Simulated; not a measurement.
# Cost against accuracy in the optics of HgI2 (model structure)

Settings are changed, step by step, from a base run on HgI2 (model structure). The structure is a model built here, which may or may not match a known phase.

Program: an electronic-structure code. Level of theory: DFT, PBE, plane-wave PAW, default files, scalar-relativistic, independent-particle optical response without local fields. Results are calculated unless marked as measured.

This is a report of a sequence of runs, with most program output left out.

**1. The structure**

The cell holds 3 atoms: 1 Hg and 2 I. Its edges and angles: a = 4.240 Å, b = 4.240 Å, c = 30.469 Å, α = 90.0°, β = 90.0°, γ = 60.0°. All Cd replaced by Hg in a single layer of CdI2. Vacuum lies along c. The height across the vacuum is the one that the program set for its solve, not the one typed.

**2. Relaxation**

Spectra hang on bond lengths, so the cell is first brought to its minimum.

This step: DFT, PBE, plane-wave PAW, default files, scalar-relativistic, relaxation.

input.yaml

```yaml
crystal:
  lattice:
    - [4.23954616, 0.0, 0.0]
    - [2.11977308, 3.67155468, 0.0]
    - [0.0, 0.0, 19.42214369]
  atoms:
    - { symbol: Hg, position: [0.0, 0.0, 0.49998599] }
    - { symbol: I, position: [0.66666667, 0.66666667, 0.41415565] }
    - { symbol: I, position: [0.33333333, 0.33333333, 0.58584435] }
  periodic: [true, true, false]
kpoints:
  mp_grid: { grid: [7, 7, 1] }
scf:
  occupations: { method: fermi_dirac, width: 0.05 }
hamiltonian:
  xc: pbe
  pseudopotentials: { kind: paw }
output:
  forces: true
  stress: true
relax:
  f_tol: 0.02
  max_steps: 50
  cell: {}
```

Run with:

```console
dft run input.yaml --threads 4 --pin off --max-ram 8192MiB --backend cpu --events-out ev --progress --plain --runs-dir out
```

Elapsed: 4.1 s, on 4 threads of AMD EPYC 9R45, shared host; peak memory 0.91 GiB; 14 s of CPU time.

With the open boundary the program solves in a cell lengthened to 30.5 Å along the normal; volumes below are of that cell.

Relaxation path:

| step | energy less that of the first step (eV) | largest force component (eV/Å) | volume (Å³) |
| --- | --- | --- | --- |
| 1 | 0.0000 | 0.6882 | 474.27 |
| 2 | -0.0777 | 0.3210 | 483.18 |
| 3 | -0.1124 | 0.0637 | 491.34 |
| 4 | -0.1183 | 0.0240 | 499.84 |
| 5 | -0.1193 | 0.0022 | 504.93 |
| 6* | -0.1202 | 0.0023 | 504.93 |

Relaxation steps marked * repeat the geometry before them on a plane-wave basis chosen anew for their cell, so energy and pressure can jump there.

The run keeps the 12 symmetry operations that it works with, so distortions that break them were not tested.

| cell as run | before | after | change |
| --- | --- | --- | --- |
| a (Å) | 4.240 | 4.374 | +3.2 % |
| b (Å) | 4.240 | 4.374 | +3.2 % |

The atoms that moved most (Å, along periodic axes as changes of fractional coordinates times the final cell, across vacuum about the mean position):

| atom | dx | dy | dz | length |
| --- | --- | --- | --- | --- |
| I3 | 0.000 | 0.000 | 0.073 | 0.073 |
| I2 | 0.000 | 0.000 | -0.073 | 0.073 |

The relaxed structure:

```xyz
3
Lattice="4.3744 0.0000 0.0000 2.1872 3.7884 0.0000 0.0000 0.0000 30.4691" Properties=species:S:1:pos:R:3
Hg    0.0000    0.0000    9.7110
I     4.3744    2.5256    7.9708
I     2.1872    1.2628   11.4512
```

The relaxation ends with a largest force component of 0.0023 eV/Å.

**3. Spectrum**

With the density converged, the vertical transitions are summed over the zone.

This step: DFT, PBE, plane-wave PAW, default files, scalar-relativistic, independent-particle optical response without local fields.

input.yaml

```yaml
crystal:
  lattice:
    - [4.3744154509, 0.0, 0.0]
    - [2.1872077255, 3.7883549072, 0.0]
    - [0.0, 0.0, 18.48]
  atoms:
    - { symbol: Hg, position: [0.0, 0.0, 0.5] }
    - { symbol: I, position: [0.6666666667, 0.6666666667, 0.405832942] }
    - { symbol: I, position: [0.3333333333, 0.3333333333, 0.594167058] }
kpoints:
  mp_grid: { grid: [7, 7, 1] }
scf:
  occupations: { method: fixed }
hamiltonian:
  xc: pbe
  pseudopotentials: { kind: paw }
output:
  optics:
    e_range: [0, 12]
    de: 0.05
    sigma: 0.05
    nscf_kmesh: { grid: [12, 12, 1] }
    bands: { spectra_wanted_up_to: 12 }
```

Run time: 13 s. Hardware: 4 threads; peak memory 1.3 GiB.

This step gave:

```
static polarisability along x                         : 3.606 Å
onset (0.5 % absorbance, or the direct gap if higher) : 1.986 eV
strongest absorbance peak                             : 3.002 eV
peak absorbance                                       : 23.11 %
least direct gap on the mesh                          : 1.590 eV
bands summed                                          : 67
spectra valid up to                                   : 16.91 eV
program's estimate of the k-sum error in Im epsilon   : 0.12 %
electrons in the f-sum                                : 21.19
```

The absorbance of the free sheet, E ∥ x or y has structure finer than the step of the table below, so its rows give means over 0.5 eV, whole bins alone (the curve runs from 0 to 12 eV). Peaks (eV: height): 3.00: 23.1, 5.20: 21.8, 6.40: 19.4, 6.60: 16.5, 7.05: 13.9, 8.40: 13.8, 10.10: 8.80.

Absorbance of the free sheet, E ∥ x or y against photon energy; means over each step:

photon energy (eV), absorbance of the free sheet, E ∥ x or y (%) and a bar:
```
      1.0        0.0 
      1.5        0.0 
      2.0        0.6 #
      2.5        5.0 ##########
      3.0       13.2 ###########################
      3.5        7.2 ##############
      4.0        6.7 #############
      4.5        3.1 ######
      5.0        9.9 ####################
      5.5        9.8 ####################
      6.0        8.1 ################
      6.5       14.9 ##############################
      7.0       10.8 ######################
      7.5        8.0 ################
      8.0        7.7 ###############
      8.5       11.6 #######################
      9.0        8.7 ##################
      9.5        7.0 ##############
     10.0        7.7 ################
     10.5        6.6 #############
     11.0        6.3 #############
     11.5        5.9 ############
```

**4. Scissors of 0.5 eV**

The gap is opened by hand; the transitions move up and the static response falls.

input.yaml, as its differences from that of step 3:

```diff
@@ -21,2 +21,3 @@
     sigma: 0.05
+    scissors: 0.5
     nscf_kmesh: { grid: [12, 12, 1] }
```

The job ended after 14 s (4 threads; peak memory 1.3 GiB; 53 s of CPU time).

Numbers from this step:

```
static polarisability along x                         : 3.220 Å
onset (0.5 % absorbance, or the direct gap if higher) : 2.405 eV
strongest absorbance peak                             : 3.501 eV
peak absorbance                                       : 25.80 %
least direct gap on the mesh                          : 2.090 eV
bands summed                                          : 64
spectra valid up to                                   : 16.77 eV
electrons in the f-sum                                : 20.62
```

The absorbance of the free sheet has structure finer than the step of the table below, so its rows give means over 0.25 eV, whole bins alone (the curve runs from 0 to 12 eV). Peaks (eV: height): base run 3.000: 23.1, 5.200: 21.8, 6.400: 19.4, 6.600: 16.5, 7.050: 13.9, 8.400: 13.8, 10.100: 8.80; scissors of 0.5 eV 3.050: 7.50, 3.500: 25.8, 5.700: 23.3, 6.900: 20.6, 7.100: 17.6, 7.550: 14.7, 8.900: 14.5.

The runs together. Absorbance of the free sheet against photon energy; means over each step:

| photon energy (eV) | base run (%) | scissors of 0.5 eV (%) |
| --- | --- | --- |
| 1.25 | 0 | 0 |
| 1.50 | 0.00602 | 0 |
| 1.75 | 0.165 | 0 |
| 2.00 | 0.520 | 0.00788 |
| 2.25 | 2.77 | 0.210 |
| 2.50 | 5.62 | 0.648 |
| 2.75 | 5.96 | 3.34 |
| 3.00 | 17.6 | 6.66 |
| 3.25 | 9.24 | 6.92 |
| 3.50 | 6.94 | 19.8 |
| 3.75 | 6.47 | 10.5 |
| 4.00 | 6.34 | 7.85 |
| 4.25 | 5.99 | 7.27 |
| 4.50 | 2.57 | 7.08 |
| 4.75 | 2.94 | 6.64 |
| 5.00 | 8.20 | 2.85 |
| 5.25 | 16.5 | 3.24 |
| 5.50 | 9.23 | 8.90 |
| 5.75 | 7.82 | 17.7 |
| 6.00 | 7.12 | 9.98 |
| 6.25 | 12.0 | 8.44 |
| 6.50 | 16.6 | 7.67 |
| 6.75 | 10.6 | 12.8 |
| 7.00 | 12.0 | 17.6 |
| 7.25 | 10.4 | 11.2 |
| 7.50 | 7.80 | 12.7 |
| 7.75 | 6.17 | 11.0 |
| 8.00 | 7.25 | 8.27 |
| 8.25 | 11.4 | 6.54 |
| 8.50 | 11.8 | 7.66 |
| 8.75 | 10.1 | 12.0 |
| 9.00 | 8.97 | 12.3 |
| 9.25 | 7.41 | 10.6 |
| 9.50 | 7.04 | 9.41 |
| 9.75 | 6.67 | 7.77 |
| 10.00 | 7.85 | 7.38 |
| 10.25 | 7.45 | 6.99 |
| 10.50 | 6.76 | 8.21 |
| 10.75 | 6.38 | 7.78 |
| 11.00 | 6.32 | 7.06 |
| 11.25 | 5.76 | 6.65 |
| 11.50 | 5.54 | 6.59 |
| 11.75 | 6.85 | 5.99 |

The static polarisability goes from 3.61 to 3.22 Å, the least direct gap goes from 1.59 to 2.09 eV, the onset goes from 1.99 to 2.41 eV and the strongest peak goes from 3.00 to 3.50 eV, at about the same cost.

**5. Results**

```json
{
 "static polarisability along x": "3.61 Å",
 "onset (0.5 % absorbance, or the direct gap if higher)": "1.99 eV",
 "strongest absorbance peak": "3.00 eV",
 "peak absorbance": "23.1 %"
}
```

In words: The static polarisability moves in “scissors of 0.5 eV” (-11 %). In the base run the highest peak of the absorbance is 23.1 % of normally incident light, at 3.00 eV (E ∥ x, up to 12 eV). Excitons and phonon-assisted transitions are missing, and so are local fields; PBE gaps are as a rule too small, which pulls the onset down and the polarisability up, while the missing spin-orbit coupling works the other way with such heavy atoms. In the base run ε includes the program's bounded estimate of what the bands above those summed add. Spin-orbit coupling is left out although heavy atoms are present. In the base run the cell is 18.5 Å high, and the in-plane polarisability is (ε − 1) times that height over 4π; a run in another cell uses its own height.

[Logs are printed without paths, hosts, clocks, repeated set-up lines and the standing remarks that a program may print on its own settings, such as how far it seeks lower states.]

[Hosts, paths, dates, database ids (printed as entryN), source tags and the programs' standing remarks are cut or masked in the printed files.]
